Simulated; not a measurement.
# ZnS (Wurtzite-2H, P6_3mc): optical mode 6 B1 against strain, fitted and tested on a withheld row

The database entry behind the starting cell differs from later determinations by our own check (about 0.4 % short), so it need not match the best structure at ambient conditions.

System: ZnS (Wurtzite-2H, P6_3mc), 2 S and 2 Zn in the cell. From the study “ZnS (Wurtzite-2H, P6_3mc): modes against biaxial strain in the (0001) plane, that of a and b”.

Method: DFT LDA, scalar-relativistic, plane waves, PAW; PAW set soft_1. Settings shared by all rows: cutoff 420 eV. These are harmonic frequencies at zero temperature: anharmonic shifts, linewidths and thermal expansion are left out. The PAW files were made for PBE; the program adapts parts of them to the functional of the run, but their partial waves stay those of PBE, an approximation that was not tested in this session. Only the zone centre was solved, so an instability at another wavevector cannot show here.

Without the LO-TO term; optical modes are counted from below at rest and tracked from member to member by their patterns, and modes that stay within 0.3 cm⁻¹ of each other stand once; labels, where given, are those at rest; the edges not held and the atoms are relaxed in each cell.

The table, with one value held back:

```csv
strain (%),optical mode 6 B1 (cm⁻¹)
-4,364.96
-3,?
-2,356.45
-1,352.54
0,348.89
1,345.48
2,342.34
3,339.49
4,336.86
```

Choose a law, fit it, and give the withheld optical mode 6 B1 (strain = -3 %).

**Law.** A mode that keeps its pattern shifts smoothly with strain, linearly at first; a cubic holds the slope and its change. In symbols, ω = c0 + c1 x + c2 x² + c3 x³, x in %, with optical mode 6 B1 in cm⁻¹.

**Fit.** Least squares on 8 rows gives c0 = 348.888, c1 = -3.5284, c2 = 0.12665 and c3 = 0.001042.

```csv
strain (%),computed,fit,computed − fit
-4,364.96,364.961,-0.001
-2,356.45,356.443,0.007
-1,352.54,352.542,-0.002
0,348.89,348.888,0.002
1,345.48,345.487,-0.007
2,342.34,342.346,-0.006
3,339.49,339.471,0.019
4,336.86,336.867,-0.007
```

At zero strain the mode shifts by -3.53 cm⁻¹, or -1.01 %, for each percent of strain.

**Prediction.** At strain = -3 % the law predicts 360.585 cm⁻¹. The computed value is 360.60 cm⁻¹, 0.015 above the prediction (under 0.1 % of it). The row lies between fitted rows, so this is an interpolation. The miss is 1.8 times the rms residual of the fit, 0.008.

Measured cost of this study's runs, whether or not they are used above (LDA, ZnS, 4 atoms, cutoff 420 eV), all on 8 threads of Intel Xeon at 2.70GHz, shared host:

| run | k-mesh | runs | wall time |
| --- | --- | --- | --- |
| cell relaxation | 9×9×6 | 1 | 13 s |
| cell relaxation | 12×12×8 | 9 | 7 to 21 s each |
| DFPT phonons | 12×12×8 | 9 | 94 s to 2.3 min each |

[Logs are printed without paths, hosts, clocks, repeated set-up lines and the standing remarks that a program may print on its own settings, such as how far it seeks lower states.]

[Hosts, paths, dates, database ids (printed as entryN), source tags and the programs' standing remarks are cut or masked in the printed files.]
